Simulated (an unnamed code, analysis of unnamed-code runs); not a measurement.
# N adatom (on top) on monolayer PtS2

Question: how strongly does the N adatom (on top) bind to monolayer PtS2, in which spin state, and does it put states into the gap? Model: a cell of 48 host atoms with 1 N put in, with vacuum above and below.

Method: plane-wave PAW DFT, LDA; supercells relaxed in a periodic cell with vacuum, the primitive cell and the final single points with the Coulomb interaction cut along the normal, in the unnamed code.

## 1. Set-up

The cell holds 49 atoms: 16 Pt, 32 S and 1 N. Its edges and angles: a = 14.054 Å, b = 14.054 Å, c = 37.000 Å, α = 90.0°, β = 90.0°, γ = 120.0°. It derives from PtS2 (PtS2 monolayer (from P-3m1)), repeated 4×4×1. Vacuum lies along c. Nearest the centre at fractional (0.500, 0.500, 0.574): N49 at 0.00 Å, S20 at 1.53 Å, Pt31 at 3.41 Å, Pt16 at 3.41 Å, Pt28 at 3.41 Å, S32 at 3.83 Å, S17 at 3.83 Å, S8 at 3.83 Å.

Coordinates:

```xyz
49
Lattice="14.0535 0.0000 0.0000 -7.0268 12.1707 0.0000 0.0000 0.0000 37.0000" Properties=species:S:1:pos:R:3
Pt    0.0000    2.0284   18.5000
S     3.5134    0.0000   19.7122
S     1.7567    1.0142   17.2878
Pt   -1.7567    5.0711   18.5000
S     1.7567    3.0427   19.7122
S     0.0000    4.0569   17.2878
Pt   -3.5134    8.1138   18.5000
S     0.0000    6.0853   19.7122
S    -1.7567    7.0996   17.2878
Pt   -5.2701   11.1565   18.5000
S    -1.7567    9.1280   19.7122
S    -3.5134   10.1422   17.2878
Pt    3.5134    2.0284   18.5000
S     7.0268    0.0000   19.7122
S     5.2701    1.0142   17.2878
Pt    1.7567    5.0711   18.5000
S     5.2701    3.0427   19.7122
S     3.5134    4.0569   17.2878
Pt    0.0000    8.1138   18.5000
S     3.5134    6.0853   19.7122
S     1.7567    7.0996   17.2878
Pt   -1.7567   11.1565   18.5000
S     1.7567    9.1280   19.7122
S     0.0000   10.1422   17.2878
Pt    7.0268    2.0284   18.5000
S    10.5401    0.0000   19.7122
S     8.7834    1.0142   17.2878
Pt    5.2701    5.0711   18.5000
S     8.7834    3.0427   19.7122
S     7.0268    4.0569   17.2878
Pt    3.5134    8.1138   18.5000
S     7.0268    6.0853   19.7122
S     5.2701    7.0996   17.2878
Pt    1.7567   11.1565   18.5000
S     5.2701    9.1280   19.7122
S     3.5134   10.1422   17.2878
Pt   10.5401    2.0284   18.5000
S    14.0535    0.0000   19.7122
S    12.2968    1.0142   17.2878
Pt    8.7834    5.0711   18.5000
S    12.2968    3.0427   19.7122
S    10.5401    4.0569   17.2878
Pt    7.0268    8.1138   18.5000
S    10.5401    6.0853   19.7122
S     8.7834    7.0996   17.2878
Pt    5.2701   11.1565   18.5000
S     8.7834    9.1280   19.7122
S     7.0268   10.1422   17.2878
N     3.5134    6.0853   21.2438
```

The cell's shortest repeat is 14.1 Å.

## 2. The perfect sheet

One layer is cut from the bulk crystal and relaxed, atoms and in-plane cell, with the Coulomb interaction cut along the normal so that the layer doesn't feel its images.

File cell/input.yaml:

```yaml
crystal:
  lattice:
    - [3.5432, 0.0, 0.0]
    - [-1.7716, 3.068501, 0.0]
    - [0.0, 0.0, 26.287615]
  atoms:
    - { symbol: Pt, position: [0.3333333, 0.6666667, 0.5] }
    - { symbol: S, position: [1.0, 0.0, 0.5435113] }
    - { symbol: S, position: [0.6666667, 0.3333333, 0.4564887] }
  periodic: [true, true, false]
basis:
  ecutwfc: 420
  xc_grid: 2
hamiltonian:
  xc: lda
kpoints:
  mp_grid: { grid: [11, 11, 1] }
scf:
  occupations: { method: fermi_dirac, width: 0.02 }
  max_iter: 100
relax:
  f_tol: 0.005
  max_steps: 60
  cell: {}
output:
  forces: true
checkpoint:
  write: "../cell.run"
  compress: false
  write_wavefunctions: false
  write_every: 100000
```

Started as:

```console
$ dft run input.yaml --threads 4 --pin off --max-ram 10362MiB --backend cpu --events-out ev --progress --plain --runs-dir out
```

Numbers of over 12 decimals in the logs are rounded to 6 here.

Log:

```text
[... repeated set-up lines and file paths are left out, and long positions are rounded to six places ...]
Warning: crystal.periodic: the lattice vector that does not repeat stood 0.000° off the slab's normal, 26.288 Å along it as the deck builds it. [...]
crystal.periodic: the lattice vector that does not repeat stood 0.000° off the slab's normal, 26.288 Å along it as the deck builds it. [...]
Engine: dft, aarch64-unknown-linux-gnu
Pseudopotentials: kind: paw
Pseudopotential: Pt, paw, valence charge 18, recommended cutoff 420 eV (normal), Pt.paw
Pseudopotential: S, paw, valence charge 6, recommended cutoff 420 eV (normal), S.paw
Functional definition: SPW92
  exchange = slater_x
  correlation = pw_c
Crystal: 3 atoms, lattice volume = 308.504 Å³
Basis set: ecut = 420 eV, 5945 PW (Γ), exchange–correlation on 48×48×384 points (8 copies of the dense FFT grid, shifted against one another)
Bands: 19, of which v1, the nominal top of the filled ones, is band 15 counted from 1 (14 counted from 0)
Symmetry: 12 space group operations
Space group: P-3m1 (ITA 164), of the structure as read, at distance tolerance 6.8e-5 Å
k-points: 16 of 121
Non-local potential: Pt, projectors of the file, l = 0: 3, l = 1: 2, l = 2: 2, l = 3: 1
Non-local potential: S, projectors of the file, l = 0: 2, l = 1: 2, l = 2: 2
PAW form: soft (Blöchl's): semilocal exchange-correlation on the pseudo side does not see the compensation charge
PAW frozen core: Pt, regenerated for the run's functional, and the local potential with it (the file was generated under x = pbe(κ = 0.804, μ = 0.219515), c = pbe(β = 0.066725))
PAW frozen core: S, regenerated for the run's functional, and the local potential with it (the file was generated under x = pbe(κ = 0.804, μ = 0.219515), c = pbe(β = 0.066725))
PAW one-centre angular grid: Pt, 590 points (default); XC on 64 Gauss nodes
PAW one-centre angular grid: S, 110 points (default); XC on 64 Gauss nodes
Initial density: superposition of atomic densities (neutral atoms: chi_scale 0, normalization atom), corrected by the library's trained network
Initial wavefunctions: pseudopotential atomic-orbital guess
Functional: x = slater, c = lda
SCF iter   1: F=—  HF=-13985.133952 eV  |F-HF|=—  |Δ(HF+E_count)|=         —  Δρ=2.98e-3  dr2=3.53e-2  ethr=1.77e-3  ⟨swp⟩=15.9  Hψ=3038  notcnv=0
preconditioner: auto → none  [insulator: Δε(μ)=1.700 eV  Ē_g=9.677 eV  σ=0.020 eV  W_gap=1.00  n_scr=16 (ndim 8)  ℏωp=9.9 eV  f_vac=0.786  D(μ)=0.00/eV (n_scr^D=0)  ε∞_Penn≈2.1]
SCF iter   2: F=—  HF=-13985.134247 eV  |F-HF|=—  |Δ(HF+E_count)|=   2.95e-4  Δρ=2.58e-3  dr2=3.75e-2  ethr=1.18e-4  ⟨swp⟩=4.6  Hψ=905  notcnv=0
[...]
relax step   1: F+E_penalty+E_count = -13985.12715095 eV  Δ(F+E_penalty+E_count) = +0.000e0 eV  max|allowed force component| = 7.023e-1 eV/Å  Δτ_max = 0.0000 Å  P = +1.265 N/m  Ω = 308.504 Å³  fix = [c, alpha, beta]  reactions: c +0.000 N/m  (7 SCF iters, dr2 threshold 1.00e-7 eV, accepted)
[...]
relax step   2: F+E_penalty+E_count = -13985.16583629 eV  Δ(F+E_penalty+E_count) = -3.869e-2 eV  max|allowed force component| = 1.793e-1 eV/Å  Δτ_max = 0.0827 Å  P = -0.502 N/m  Ω = 302.986 Å³  energy of the carried Pulay correction = +1.777e-4 eV  fix = [c, alpha, beta]  reactions: c -0.000 N/m  (6 SCF iters, dr2 threshold 3.00e-7 eV, accepted)
[...]
relax step   5: F+E_penalty+E_count = -13985.16805266 eV  Δ(F+E_penalty+E_count) = +1.556e-4 eV  max|allowed force component| = 3.414e-4 eV/Å  Δτ_max = 0.0000 Å  P = -0.012 N/m  Ω = 303.333 Å³  fix = [c, alpha, beta]  reactions: c -0.000 N/m  stress off target by 1.16e-2 N/m on what of the cell is left free  SCF on the basis re-selected at this cell (its energy is not comparable with the rows above)  (6 SCF iters)
basis re-selected at this cell: Δ(F+E_penalty+E_count) = +1.556e-4 eV, ΔP = -0.001 N/m vs the last step (what re-selecting the basis moved, of the pressure what is left beyond the Pulay correction that the steps carried, after the strain that the cell walked [...]
SCF converged after 6 iterations
Free energy (F): -13985.168053 eV
Harris-Foulkes:  -13985.168053 eV  (|F-HF|=2.06e-10)
Internal energy: -13985.168053 eV  (E = F + TS)
E sigma→0 (E₀):  -13985.168053 eV
Fermi energy:    -5.606775 eV
--- Per-component energies (eV) ---
  E_band       = -818.342684
  E_kinetic    = 853.204650
  E_local      = -48425.125865  (includes V_loc(G=0)·N_el)
  E_nonlocal   = 264.285970
  E_hartree    = 23636.659621
  E_xc         = -453.154040
  E_vxc        = -478.559328  (∫ρ·V_xc dr)
  E_paw        = -10314.717187  (= ΣΔE_a)
  E_vpaw       = -305.467736  (= ΣTr[D̂ρ^β])
  E_aug_tail   = 0.000161  (compensation charges beyond the density's cutoff)
  E_ewald      = 20452.908373
  E_core_change = 0.770265  (= ΣΔE_core)
  E_smearing   = -0.000000  (= −TS)
  E_closure    = 0.000000  (closes the sum)
  Σ components = -13985.168053   (vs F -13985.168053, Δ=0.00e0)
--- Forces (eV/Å), atoms counted from 1 ---
  atom   1  Pt     0.00000000     0.00000000     0.00000000
  atom   2  S      0.00000000     0.00000000    -0.00034144
  atom   3  S     -0.00000000    -0.00000000     0.00034144
  max |Σ_I F_I| component: 4.63e-18 eV/Å
--- 2D stress c σ (N/m, compression-positive) ---
       -0.011577      -0.000000      -0.000000
       -0.000000      -0.011577      -0.000000
       -0.000000      -0.000000      -0.000000
  P = ½ c Tr σ = -0.0116 N/m
--- Relaxed structure (4 steps of the walk, 4 accepted, 1 SCFs on fresh bases) ---
  F+E_penalty+E_count = -13985.16805266 eV   max|allowed force component| = 3.414e-4 eV/Å   (the final SCF, on the basis selected at the relaxed cell)
  cell:  # Å, volume = 303.3326 Å³
    - [3.513375, 0.0, 0]
    - [-1.756688, 3.042672, 0]
    - [0, 0, 28.375233210198]
  atoms:
    - { symbol: Pt, position: [0.333333, 0.666667, 0.463214] }
    - { symbol: S, position: [1.0, 0, 0.505934] }
    - { symbol: S, position: [0.666667, 0.333333, 0.420494] }
```

It took 7.6 s on 4 threads of Arm Neoverse V1, shared host; peak memory 0.56 GiB; 27 s of CPU time.

The in-plane vectors went from 3.543 and 3.543 Å, as in the bulk, to 3.513 and 3.513 Å; the layer is 2.42 Å thick between its outer atoms.

## 3. Does the sheet stay flat and symmetric?

The defect-free supercell is relaxed from atoms displaced by 0.08 Å at random. A buckling or a charge-density wave of the sheet itself would otherwise be counted to the defect.

File pristine.relax/input.yaml:

```yaml
crystal:
  lattice:
    - [14.0535002874, 0.0, 0.0]
    - [-7.0267501437, 12.1706882609, 0.0]
    - [0.0, 0.0, 14.0]
  atoms:
    - { symbol: Pt, position: [0.0833333333, 0.1666666667, 0.5] }
    - { symbol: S, position: [0.25, 0.0, 0.5865851876] }
    - { symbol: S, position: [0.1666666667, 0.0833333333, 0.4134148124] }
    - { symbol: Pt, position: [0.0833333333, 0.4166666667, 0.5] }
[... 38 atom lines left out ...]
    - { symbol: Pt, position: [0.8333333333, 0.6666666667, 0.5] }
    - { symbol: S, position: [1.0, 0.5, 0.5865851876] }
    - { symbol: S, position: [0.9166666667, 0.5833333333, 0.4134148124] }
    - { symbol: Pt, position: [0.8333333333, 0.9166666667, 0.5] }
    - { symbol: S, position: [1.0, 0.75, 0.5865851876] }
    - { symbol: S, position: [0.9166666667, 0.8333333333, 0.4134148124] }
basis:
  ecutwfc: 420
  xc_grid: 2
hamiltonian:
  xc: lda
kpoints:
  mp_grid: { grid: [1, 1, 1] }
scf:
  occupations: { method: fermi_dirac, width: 0.01 }
  max_iter: 100
output:
  forces: true
relax:
  f_tol: 0.015
  max_steps: 100
  random_displacement: { amplitude: 0.08, seed: 5720 }
```

Log:

```text
[...]
Crystal: 48 atoms, lattice volume = 2394.571 Å³
Basis set: ecut = 420 eV, 46817 PW (Γ), exchange–correlation on 192×192×192 points (8 copies of the dense FFT grid, shifted against one another)
Bands: 288, of which v1, the nominal top of the filled ones, is band 240 counted from 1 (239 counted from 0)
Symmetry: 1 space group operations
k-points: 1
[...]
SCF iter   1: F=—  HF=-223759.814697 eV  |F-HF|=—  |Δ(HF+E_count)|=         —  Δρ=3.65e-3  dr2=3.75e-1  ethr=1.77e-3  ⟨swp⟩=7.0  Hψ=1174  notcnv=0  defer=18
[...]
SCF iter   9: F=-223759.751897 eV  HF=-223759.751898 eV  |F-HF|=9.58e-7  |Δ(HF+E_count)|=   6.08e-8  Δρ=5.87e-6  dr2=1.69e-6  ethr=1.17e-9  ⟨swp⟩=3.0  Hψ=1062  notcnv=0
SCF 1 converged in 9 iterations: F = -223759.751897 eV  dr2 = 1.69e-6
[...]
- { symbol: S, position: [0.250226, 0.499221, 0.586823] }
    - { symbol: S, position: [0.166857, 0.582503, 0.413203] }
    - { symbol: Pt, position: [0.083549, 0.915873, 0.499962] }
    - { symbol: S, position: [0.250218, 0.749218, 0.586775] }
    - { symbol: S, position: [0.166869, 0.832524, 0.413155] }
    - { symbol: Pt, position: [0.333556, 0.165882, 0.499993] }
[...]
- { symbol: Pt, position: [0.333550, 0.415876, 0.500018] }
[...]
- { symbol: Pt, position: [0.333539, 0.665866, 0.499978] }
[...]
- { symbol: Pt, position: [0.333543, 0.915872, 0.499954] }
[...]
- { symbol: Pt, position: [0.833548, 0.165868, 0.500003] }
[...]
- { symbol: Pt, position: [0.833552, 0.415875, 0.500013] }
[...]
- { symbol: Pt, position: [0.833551, 0.665878, 0.499961] }
    - { symbol: S, position: [1.000215, 0.499217, 0.586828] }
    - { symbol: S, position: [0.916881, 0.582522, 0.413185] }
    - { symbol: Pt, position: [0.833550, 0.915874, 0.499952] }
    - { symbol: S, position: [1.000213, 0.749215, 0.586770] }
    - { symbol: S, position: [0.916889, 0.832543, 0.413146] }
[key lines of the parts left out:]
SCF converged after 6 iterations
Free energy (F): -223761.917952 eV
Fermi energy:    0.318429 eV
```

Elapsed: 67 s, on 4 threads; peak memory 2.1 GiB; 4.3 min of CPU time.

At the zone centre alone the symmetric supercell lies within 17 meV an atom of the primitive cell's dense mesh.

It ends 0.002 eV below the symmetric cell, so the symmetric sheet is kept as the host.

## 4. Band edges against the vacuum level

With the interaction cut along the normal, the potential far from the sheet is the zero of energy, so band edges and defect states of different cells share one scale, as long as a cell has no dipole along the normal.

File host/input.yaml:

```yaml
crystal:
  lattice:
    - [3.5133750718, 0.0, 0.0]
    - [-1.7566875359, 3.0426720652, 0.0]
    - [0.0, 0.0, 37.0]
  atoms:
    - { symbol: Pt, position: [0.3333333333, 0.6666666667, 0.5] }
    - { symbol: S, position: [1.0, 0.0, 0.5327619629] }
    - { symbol: S, position: [0.6666666667, 0.3333333333, 0.4672380371] }
  periodic: [true, true, false]
basis:
  ecutwfc: 420
  xc_grid: 2
hamiltonian:
  xc: lda
kpoints:
  mp_grid: { grid: [4, 4, 1] }
  band_path: { path: [VBM, CBM], npoints: 1 }
scf:
  occupations: { method: fixed }
  max_iter: 100
output:
  forces: true
  eigenvalues: true
  write_potential: true
  volumetric_format: npy
```

Log:

```text
[...]
Crystal: 3 atoms, lattice volume = 395.532 Å³
Basis set: ecut = 420 eV, 7665 PW (Γ), exchange–correlation on 48×48×500 points (8 copies of the dense FFT grid, shifted against one another)
Bands: 19, of which v1, the nominal top of the filled ones, is band 15 counted from 1 (14 counted from 0)
Symmetry: 12 space group operations
[...]
k-points: 4 of 16
[...]
SCF iter   1: F=—  HF=-13985.122376 eV  |F-HF|=—  |Δ(HF+E_count)|=         —  Δρ=2.18e-3  dr2=2.16e-2  ethr=1.77e-3  ⟨swp⟩=8.0  Hψ=519  notcnv=0  defer=8
[...]
SCF iter   7: F=-13985.119741 eV  HF=-13985.119741 eV  |F-HF|=1.86e-8  |Δ(HF+E_count)|=   1.14e-7  Δρ=3.17e-6  dr2=3.30e-8  ethr=3.33e-10  ⟨swp⟩=28.8  Hψ=1100  notcnv=0
SCF 1 converged in 7 iterations: F = -13985.119741 eV  dr2 = 3.30e-8
[...]
NSCF: frozen V_eff on 7 k-points
[...]
SCF converged after 7 iterations
Free energy (F): -13985.119741 eV
[...]
Internal energy: -13985.119741 eV  (E = F + TS)
E sigma→0 (E₀):  -13985.119741 eV
Fermi energy:    -6.661064 eV
[...]
--- Forces (eV/Å), atoms counted from 1 ---
  atom   1  Pt     0.00000000     0.00000000     0.00000000
  atom   2  S      0.00000000     0.00000000     0.04287038
  atom   3  S      0.00000000    -0.00000000    -0.04287038
  max |Σ_I F_I| component: 1.85e-17 eV/Å
--- Band table (eV) ---
[...]
[... further k-points left out ...]
```

It took 4.6 s on 4 threads; peak memory 0.51 GiB; 16 s of CPU time.

The band edges were searched for over the zone, on the density of this mesh. The valence top lies 6.49 eV and the conduction bottom 4.74 eV below the vacuum level: a gap of 1.74 eV.

(Continued in part 2 of 3.)

[Logs are printed without paths, hosts, clocks, repeated set-up lines and the standing remarks that a program may print on its own settings, such as how far it seeks lower states.]

[Hosts, paths, dates, database ids (printed as entryN), source tags and the programs' standing remarks are cut or masked in the printed files.]

[Maps of the electrostatic potential energy from the unnamed code leave out the sawtooth potential of an applied field or a dipole correction, so their vacuum need not be flat.]
